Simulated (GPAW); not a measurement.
# Calculated records

## BaTe: optical spectrum from first principles

It takes space group Fm-3m (No. 225, cubic). Conventional cell: a = 6.820 Å, b = 6.820 Å, c = 6.820 Å, α = 90.00°, β = 90.00°, γ = 90.00°. Nearest to Ba lie 6 Te at 3.41 Å. Nearest to Te lie 6 Ba at 3.41 Å. Farther neighbours and most contacts between anions are not listed.

```xyz
2
Lattice="0.0000 3.4100 3.4100 3.4100 0.0000 3.4100 3.4100 3.4100 0.0000" Properties=species:S:1:pos:R:3 pbc="T T T"
Ba    0.0000    0.0000    0.0000
Te    3.4100    3.4100    3.4100
```

| Property | Result |
| --- | --- |
| method | DFT, PBE, plane-wave PAW (GPAW data sets), scalar-relativistic, RPA, optical limit (and 1 further level or step) |
| program | GPAW 26.7.0 |
| settings of one run | response mesh 9×9×9, line width 0.15 eV, local field cutoff 50 eV, cutoff 500 eV, RPA kernel |
| cost | 2 runs, 3.7 min in all on 1 thread of Arm Neoverse V1, shared host (the runs of this entry) |
| notes | The database entry behind the starting cell differs from later determinations by our own check (about 2.5 % short). Excitons and phonon-assisted transitions are missing; PBE gaps are as a rule too small, which pulls the onset down and ε∞ up. Distinct maxima of Im ε, read by a parabola through the highest points, lie at 4.56 eV (6.8), 5.05 eV (7.3), 6.06 eV (7.3) and 6.73 eV (5.9). Spin-orbit coupling is left out although heavy atoms are present. |
| electronic dielectric constant ε∞, mean over x, y and z (by symmetry where fewer were run) (RPA) | 5.96 |
| main peak of Im epsilon, first axis | 5.05 eV |

At this level (PBE, RPA) BaTe has ε∞ = 5.96 and n = 2.49 at 1550 nm, and Im ε peaks at 5.0 eV. On the mesh the gap is 1.39 eV and the least direct gap 1.76 eV, so on this mesh the band edges lie at different points.

[Machine, clock and banner lines and Python warnings are left out of the logs.]

[Logs are printed without paths, hosts, clocks, repeated set-up lines and the standing remarks that a program may print on its own settings, such as how far it seeks lower states.]

[Hosts, paths, dates, database ids (printed as entryN), source tags and the programs' standing remarks are cut or masked in the printed files.]
